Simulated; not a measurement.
**Al2O3 (R-3c): V_O, q = 0**

One charge state (0) of a vacancy in Al2O3 (R-3c), run in a cell of 80 host atoms with 1 O taken out.

Calculated with an electronic-structure code; plane-wave PAW DFT, PBEsol; relaxation and single points of a defect supercell.

### 1. Set-up

The cell holds 79 atoms: 32 Al and 47 O. Its edges and angles: a = 9.970 Å, b = 9.970 Å, c = 9.970 Å, α = 55.3°, β = 55.3°, γ = 55.3°. It derives from Al2O3 (space group R-3c). Nearest the centre at fractional (0.625, 0.278, 0.472): Al41 at 1.81 Å, Al2 at 1.81 Å, Al53 at 1.91 Å, Al52 at 1.91 Å, O16 at 2.45 Å, O79 at 2.45 Å, O57 at 2.55 Å, O18 at 2.55 Å.

As a file:

```xyz
79
Lattice="4.6301 2.6732 8.4150 -4.6301 2.6732 8.4150 0.0000 -5.3464 8.4150" Properties=species:S:1:pos:R:3 pbc="T T T"
Al    0.0000    0.0000    8.1788
Al    0.0000    0.0000   10.7549
Al    0.0000    0.0000    1.8675
Al    0.0000    0.0000    4.4437
O     0.8990   -1.3366    5.2594
O     1.6070    0.1103    7.3631
O    -1.6070   -0.1103    5.2594
O     0.7080    1.4469    5.2594
O    -0.7080   -1.4469    7.3631
O    -0.8990    1.3366    7.3631
Al    0.0000   -2.6732   12.3863
Al    0.0000   -2.6732   14.9624
Al    0.0000   -2.6732    6.0750
Al    0.0000   -2.6732    8.6512
O     0.8990   -4.0098    9.4669
O     1.6070   -2.5629   11.5706
O    -1.6070   -2.7835    9.4669
O     0.7080   -1.2263    9.4669
O    -0.7080   -4.1201   11.5706
O    -0.8990   -1.3366   11.5706
Al   -2.3151    1.3366   12.3863
Al   -2.3151    1.3366   14.9624
Al   -2.3151    1.3366    6.0750
Al   -2.3151    1.3366    8.6512
O    -1.4160    0.0000    9.4669
O    -0.7080    1.4469   11.5706
O    -3.9221    1.2263    9.4669
O    -1.6070    2.7835    9.4669
O    -3.0231   -0.1103   11.5706
O    -3.2141    2.6732   11.5706
Al   -2.3151   -1.3366   16.5938
Al   -2.3151   -1.3366   19.1699
Al   -2.3151   -1.3366   10.2825
Al   -2.3151   -1.3366   12.8587
O    -1.4160   -2.6732   13.6744
O    -0.7080   -1.2263   15.7781
O    -3.9221   -1.4469   13.6744
O    -1.6070    0.1103   13.6744
O    -3.0231   -2.7835   15.7781
O    -3.2141    0.0000   15.7781
Al    2.3151    1.3366   12.3863
Al    2.3151    1.3366   14.9624
Al    2.3151    1.3366    6.0750
Al    2.3151    1.3366    8.6512
O     3.2141    0.0000    9.4669
O     3.9221    1.4469   11.5706
O     0.7080    1.2263    9.4669
O     3.0231    2.7835    9.4669
O     1.4160    2.6732   11.5706
Al    2.3151   -1.3366   16.5938
Al    2.3151   -1.3366   19.1699
Al    2.3151   -1.3366   10.2825
Al    2.3151   -1.3366   12.8587
O     3.2141   -2.6732   13.6744
O     3.9221   -1.2263   15.7781
O     0.7080   -1.4469   13.6744
O     3.0231    0.1103   13.6744
O     1.6070   -2.7835   15.7781
O     1.4160    0.0000   15.7781
Al    0.0000    2.6732   16.5938
Al    0.0000    2.6732   19.1699
Al    0.0000    2.6732   10.2825
Al    0.0000    2.6732   12.8587
O     0.8990    1.3366   13.6744
O     1.6070    2.7835   15.7781
O    -1.6070    2.5629   13.6744
O     0.7080    4.1201   13.6744
O    -0.7080    1.2263   15.7781
O    -0.8990    4.0098   15.7781
Al    0.0000    0.0000   20.8013
Al    0.0000    0.0000   23.3774
Al    0.0000    0.0000   14.4900
Al    0.0000    0.0000   17.0662
O     0.8990   -1.3366   17.8818
O     1.6070    0.1103   19.9856
O    -1.6070   -0.1103   17.8818
O     0.7080    1.4469   17.8818
O    -0.7080   -1.4469   19.9856
O    -0.8990    1.3366   19.9856
```

The host's dielectric constants go in as inputs: (3.29, 3.29, 3.26) for the electrons alone, (9.66, 9.66, 11.75) with the ions, from a response run on this crystal (DFPT, PBEsol) at that run's own cell.

The relaxed host is scaled by −3.0 % along all axes; the dielectric constants are those of the unstrained host.

The cell's shortest repeat is 9.3 Å.

### 2. Relaxation, PBEsol

Random displacements of about 0.05 Å break the site symmetry at the start, so that the relaxation can reach a distorted minimum if there is one. Forces are taken at one point at (¼, ¼, ¼).

q0.relax/input.yaml

```yaml
crystal:
  lattice:
    - [2.31505308, 1.33659652, 4.20749386]
    - [-2.31505308, 1.33659652, 4.20749386]
    - [0.0, -2.67319304, 4.20749386]
  atoms:
    - { symbol: Al, position: [0.6479532, 0.6479532, 0.6479532] }
    - { symbol: Al, position: [0.8520468, 0.8520468, 0.8520468] }
    - { symbol: Al, position: [0.1479532, 0.1479532, 0.1479532] }
    - { symbol: Al, position: [0.3520468, 0.3520468, 0.3520468] }
    - { symbol: O, position: [0.44416831, 0.05583169, 0.75] }
    - { symbol: O, position: [0.94416831, 0.25, 0.55583169] }
    - { symbol: O, position: [0.05583169, 0.75, 0.44416831] }
    - { symbol: O, position: [0.75, 0.44416831, 0.05583169] }
    - { symbol: O, position: [0.25, 0.55583169, 0.94416831] }
    - { symbol: O, position: [0.55583169, 0.94416831, 0.25] }
  supercell: [2, 2, 2]
  defects: [{ vacancy: 48 }]
basis:
  ecutwfc: 420
  xc_grid: 2
hamiltonian:
  xc: pbesol
  pseudopotentials: { kind: paw, paw: { folder: soft_1 }, xc_functional: pbe }
kpoints:
  mp_grid: { grid: [1, 1, 1], shift: [0.25, 0.25, 0.25] }
scf:
  occupations: { method: fixed }
  max_iter: 60
output:
  forces: true
  charged_corrections: { epsilon: [3.29, 3.29, 3.26], static_epsilon: [9.66, 9.66, 11.75] }
relax:
  f_tol: 0.02
  max_steps: 80
  random_displacement: { amplitude: 0.05, seed: 7627 }
checkpoint:
  write: "../q0.relax.run"
  compress: false
  write_wavefunctions: true
  write_every: 100000
```

On the command line:

```bash
> dft run input.yaml --threads 4 --pin off --max-ram 7536MiB --backend cpu --events-out ev --progress --plain --runs-dir out
```

Numbers of over 12 decimals in the logs are rounded to 6 here.

The program printed:

```text
[... repeated set-up lines and file paths are left out, and long positions are rounded to six places ...]
Engine: dft, aarch64-unknown-linux-gnu
Pseudopotentials: kind: paw
Pseudopotential: Al, paw, valence charge 3, recommended cutoff 420 eV (normal), soft_1/Al.paw
Pseudopotential: O, paw, valence charge 6, recommended cutoff 420 eV (normal), soft_1/O.paw
Functional definition: PBEsol
  exchange = pbesol_x
  correlation = pbesol_c
Crystal: 79 atoms, lattice volume = 624.922 Å³
Basis set: ecut = 420 eV, 12233 PW (Γ), exchange–correlation on 144×144×144 points (8 copies of the dense FFT grid, shifted against one another)
Bands: 268, of which v1, the nominal top of the filled ones, is band 189 counted from 1 (188 counted from 0)
Symmetry: 1 space group operations
k-points: 1
Non-local potential: Al, projectors of the file, l = 0: 2, l = 1: 2, l = 2: 1
Non-local potential: O, projectors of the file, l = 0: 2, l = 1: 2, l = 2: 1
PAW form: soft (Blöchl's): semilocal exchange-correlation on the pseudo side does not see the compensation charge
PAW frozen core: Al, regenerated for the run's functional, and the local potential with it (the file was generated under x = pbe(κ = 0.804, μ = 0.219515), c = pbe(β = 0.066725))
PAW frozen core: O, regenerated for the run's functional, and the local potential with it (the file was generated under x = pbe(κ = 0.804, μ = 0.219515), c = pbe(β = 0.066725))
PAW one-centre angular grid: Al, 110 points (default); XC on 64 Gauss nodes
PAW one-centre angular grid: O, 110 points (default); XC on 64 Gauss nodes
Initial density: superposition of atomic densities (chi_scale 0.1, normalization cell, long waves kept (reshape's long-wave potential 0.19 eV rms))
Initial wavefunctions: pseudopotential atomic-orbital guess
Functional: x = pbesol(κ = 0.804, μ = 0.123457), c = pbesol(β = 0.046)
SCF iter   1: F=—  HF=-43288.432953 eV  |F-HF|=—  |Δ(HF+E_count)|=         —  Δρ=1.32e-1  dr2=9.78e1  ethr=3.10e-3  ⟨swp⟩=4.0  Hψ=824  notcnv=0  defer=75
preconditioner: auto → Resta (q_TF=auto, 2.509 Å⁻¹)  ε∞=3.2  [insulator: Δε(μ)=4.971 eV  Ē_g=19.427 eV  n_scr=168 (ndim 8)  ℏωp=28.9 eV  f_vac=0.000  ε∞_Penn≈3.2]
SCF iter   2: F=—  HF=-43260.639685 eV  |F-HF|=—  |Δ(HF+E_count)|=    2.78e1  Δρ=4.30e-2  dr2=6.47e0  ethr=3.10e-3  ⟨swp⟩=3.0  Hψ=472  notcnv=0  defer=76
SCF iter   3: F=—  HF=-43258.979238 eV  |F-HF|=—  |Δ(HF+E_count)|=    1.66e0  Δρ=2.12e-2  dr2=1.58e0  ethr=1.71e-3  ⟨swp⟩=2.0  Hψ=278  notcnv=0  defer=77
SCF iter   4: F=—  HF=-43258.666533 eV  |F-HF|=—  |Δ(HF+E_count)|=   3.13e-1  Δρ=1.74e-3  dr2=1.15e-2  ethr=4.19e-4  ⟨swp⟩=3.0  Hψ=383  notcnv=0  defer=77
SCF iter   5: F=—  HF=-43258.671836 eV  |F-HF|=—  |Δ(HF+E_count)|=   5.30e-3  Δρ=9.81e-4  dr2=4.06e-3  ethr=3.05e-6  ⟨swp⟩=3.0  Hψ=421  notcnv=0  defer=77
SCF iter   6: F=—  HF=-43258.671507 eV  |F-HF|=—  |Δ(HF+E_count)|=   3.29e-4  Δρ=2.01e-4  dr2=1.98e-4  ethr=1.08e-6  ⟨swp⟩=2.0  Hψ=382  notcnv=0  defer=77
SCF iter   7: F=—  HF=-43258.671541 eV  |F-HF|=—  |Δ(HF+E_count)|=   3.44e-5  Δρ=5.36e-5  dr2=1.67e-5  ethr=5.25e-8  ⟨swp⟩=2.0  Hψ=342  notcnv=0  defer=77
SCF iter   8: F=-43258.671543 eV  HF=-43258.671546 eV  |F-HF|=3.08e-6  |Δ(HF+E_count)|=   4.55e-6  Δρ=3.20e-5  dr2=4.52e-6  ethr=2.65e-9  ⟨swp⟩=4.0  Hψ=775  notcnv=0
SCF 1 converged in 8 iterations: F = -43258.671543 eV  dr2 = 4.52e-6
  greatest PAW one-centre occupation: 0.862 electrons in one spin orbital (limit 2), on the O atom at site 9 (counted from 0), in its partial waves of l = 0
relax step   1: F+E_penalty+E_count = -43258.67154295 eV  Δ(F+E_penalty+E_count) = +0.000e0 eV  max|allowed force component| = 1.991e0 eV/Å  Δτ_max = 0.0000 Å  (8 SCF iters, dr2 threshold 1.00e-5 eV, accepted)
[... the SCF cycles and remarks between the steps are left out from here to the last step ...]
relax step   2: F+E_penalty+E_count = -43260.28311487 eV  Δ(F+E_penalty+E_count) = -1.612e0 eV  max|allowed force component| = 1.256e0 eV/Å  Δτ_max = 0.0584 Å  (5 SCF iters, dr2 threshold 1.00e-4 eV, accepted)
relax step   3: F+E_penalty+E_count = -43261.43387503 eV  Δ(F+E_penalty+E_count) = -1.151e0 eV  max|allowed force component| = 1.526e-1 eV/Å  Δτ_max = 0.1012 Å  (5 SCF iters, dr2 threshold 9.86e-5 eV, accepted)
relax step   4: F+E_penalty+E_count = -43261.44247415 eV  Δ(F+E_penalty+E_count) = -8.599e-3 eV  max|allowed force component| = 4.370e-2 eV/Å  Δτ_max = 0.0203 Å  (5 SCF iters, dr2 threshold 1.45e-6 eV, accepted)
SCF iter   1: F=—  HF=-43261.442745 eV  |F-HF|=—  |Δ(HF+E_count)|=         —  Δρ=1.80e-4  dr2=2.97e-4  ethr=6.80e-7  ⟨swp⟩=5.0  Hψ=527  notcnv=0  defer=77
SCF iter   2: F=—  HF=-43261.442673 eV  |F-HF|=—  |Δ(HF+E_count)|=   7.16e-5  Δρ=8.71e-5  dr2=6.47e-5  ethr=7.85e-8  ⟨swp⟩=3.0  Hψ=407  notcnv=0  defer=77
SCF iter   3: F=—  HF=-43261.442898 eV  |F-HF|=—  |Δ(HF+E_count)|=   2.25e-4  Δρ=2.99e-5  dr2=4.78e-6  ethr=1.71e-8  ⟨swp⟩=2.0  Hψ=335  notcnv=0  defer=75
SCF iter   4: F=—  HF=-43261.442897 eV  |F-HF|=—  |Δ(HF+E_count)|=   1.12e-6  Δρ=9.18e-6  dr2=4.36e-7  ethr=1.26e-9  ⟨swp⟩=2.0  Hψ=366  notcnv=0  defer=75
SCF iter   5: F=-43261.442897 eV  HF=-43261.442897 eV  |F-HF|=9.97e-9  |Δ(HF+E_count)|=   9.27e-8  Δρ=1.85e-6  dr2=1.77e-8  ethr=2.65e-11  ⟨swp⟩=4.0  Hψ=776  notcnv=0
SCF 5 converged in 5 iterations: F = -43261.442897 eV  dr2 = 1.77e-8
relax step   5: F+E_penalty+E_count = -43261.44289709 eV  Δ(F+E_penalty+E_count) = -4.229e-4 eV  max|allowed force component| = 1.822e-2 eV/Å  Δτ_max = 0.0065 Å  (5 SCF iters, accepted)
NSCF: frozen V_eff on 1 k-points
the band table was solved once a step of the walk had ended and its energy, with any forces and stress, was formed, with the checks that follow a solve (1401 applications of the Hamiltonian). They found nothing against the state; [...]
SCF converged after 5 iterations
Free energy (F): -43261.442897 eV
Harris-Foulkes:  -43261.442897 eV  (|F-HF|=9.97e-9)
Internal energy: -43261.442897 eV  (E = F + TS)
E sigma→0 (E₀):  -43261.442897 eV
Fermi energy:    10.765084 eV
--- Per-component energies (eV) ---
  E_band       = 765.538595
  E_kinetic    = 9068.802559
  E_local      = -15020.245511  (includes V_loc(G=0)·N_el)
  E_nonlocal   = 2811.976992
  E_hartree    = 5748.903426
  E_xc         = -4648.323834
  E_vxc        = -5372.947264  (∫ρ·V_xc dr)
  E_paw        = -22054.273535  (= ΣΔE_a)
  E_vpaw       = -2219.892734  (= ΣTr[D̂ρ^β])
  E_aug_tail   = 0.037361  (compensation charges beyond the density's cutoff)
  E_ewald      = -19170.591338
  E_core_change = 2.270982  (= ΣΔE_core)
  E_smearing   = -0.000000  (= −TS)
  E_closure    = 0.000000  (closes the sum)
  Σ components = -43261.442897   (vs F -43261.442897, Δ=0.00e0)
--- Forces (eV/Å), atoms counted from 1 ---
  atom   1  Al    -0.00008713     0.00152579    -0.00211955
  atom   2  Al    -0.01822255    -0.00477561    -0.01177667
  [... 13 atoms left out ...]
  atom  16  O      0.00189812     0.01184349    -0.00012604
  [... 1 atom left out ...]
  atom  18  O      0.00410808     0.00398554     0.00792287
  [... 22 atoms left out ...]
  atom  41  Al     0.01325688     0.01373135     0.01209777
  [... 3 atoms left out ...]
  atom  45  O     -0.00256382    -0.00154932     0.00493240
  [... 6 atoms left out ...]
  atom  52  Al     0.00312540    -0.00525390    -0.00807455
  atom  53  Al     0.00252710    -0.00527631     0.00695883
  [... 3 atoms left out ...]
  atom  57  O     -0.00600450    -0.00161383    -0.00810786
  [... 6 atoms left out ...]
  atom  64  O      0.00329512    -0.00434203    -0.00552401
  [... 14 atoms left out ...]
  atom  79  O     -0.01125645     0.00401516     0.00055976
  max |Σ_I F_I| component: 3.80e-6 eV/Å
--- Band table (eV) ---
  k-point 0: bands = ["-11.1182", "-10.5359", "-10.0455", "-10.0274", [... 260 left out ...] "22.3174", "22.3566", "22.4130", "22.4608"]
--- Relaxed structure (5 steps of the walk, 5 accepted, 0 SCFs on fresh bases) ---
  F+E_penalty+E_count = -43261.44289709 eV   max|allowed force component| = 1.822e-2 eV/Å
  atoms:
    - { symbol: Al, position: [0.324342, 0.325994, 0.325059] }
    - { symbol: Al, position: [0.442155, 0.416155, 0.429146] }
    [... 13 atoms left out ...]
    - { symbol: O, position: [0.472045, 0.127102, 0.775991] }
    [... 1 atom left out ...]
    - { symbol: O, position: [0.376974, 0.220743, 0.528708] }
    [... 22 atoms left out ...]
    - { symbol: Al, position: [0.807063, 0.321297, 0.334288] }
    [... 3 atoms left out ...]
    - { symbol: O, position: [0.721450, 0.029727, 0.374822] }
    [... 6 atoms left out ...]
    - { symbol: Al, position: [0.575077, 0.073327, 0.574123] }
    - { symbol: Al, position: [0.674153, 0.176321, 0.677122] }
    [... 3 atoms left out ...]
    - { symbol: O, position: [0.872253, 0.221736, 0.529697] }
    [... 6 atoms left out ...]
    - { symbol: O, position: [0.718467, 0.528665, 0.376549] }
    [... 14 atoms left out ...]
    - { symbol: O, position: [0.777184, 0.974451, 0.623339] }
```

The job ended after 67 s (4 threads of Arm Neoverse N1, shared host; peak memory 1.3 GiB; 4.1 min of CPU time).

The steps of the relaxation:

```
step  energy less that of the first step (eV)  largest force component (eV/Å)
   1                                   0.0000                          1.9906
   2                                  -1.6116                          1.2560
   3                                  -2.7623                          0.1526
   4                                  -2.7709                          0.0437
   5                                  -2.7714                          0.0182
```

The atoms that moved most (Å, from the sites as typed, ahead of the random displacement, the mean shift of all atoms taken out):

```
atom      dx      dy      dz  length
Al41  -0.063  -0.106  -0.079   0.146
 Al2   0.123   0.001   0.079   0.146
 Al4  -0.031  -0.012  -0.003   0.034
Al33   0.026   0.021   0.003   0.034
 Al1  -0.005   0.002   0.029   0.029
Al42   0.001   0.005  -0.029   0.029
 O47   0.021   0.008   0.012   0.025
 O64  -0.017  -0.015  -0.012   0.025
```

The largest force component ends at 0.0182 eV/Å, within the tolerance of 0.02 eV/Å. The energy fell by 2.77 eV, counted from the randomly displaced start.

The atoms nearest to the centre after the run:

```
atom  distance (Å)
Al41         1.658
 Al2         1.663
Al52         1.914
Al53         1.914
 O79         2.434
 O16         2.437
 O57         2.529
 O18         2.531
```

(Part 1 of 2 ends here.)

[Logs are printed without paths, hosts, clocks, repeated set-up lines and the standing remarks that a program may print on its own settings, such as how far it seeks lower states.]

[Hosts, paths, dates, database ids (printed as entryN), source tags and the programs' standing remarks are cut or masked in the printed files.]

[A defect's name tells the site on which it was built; relaxed atoms can leave that site.]

[For some hosts the program warned that the k-mesh of the response run may be too coarse for force constants and the static dielectric constant; such warnings are not shown here.]
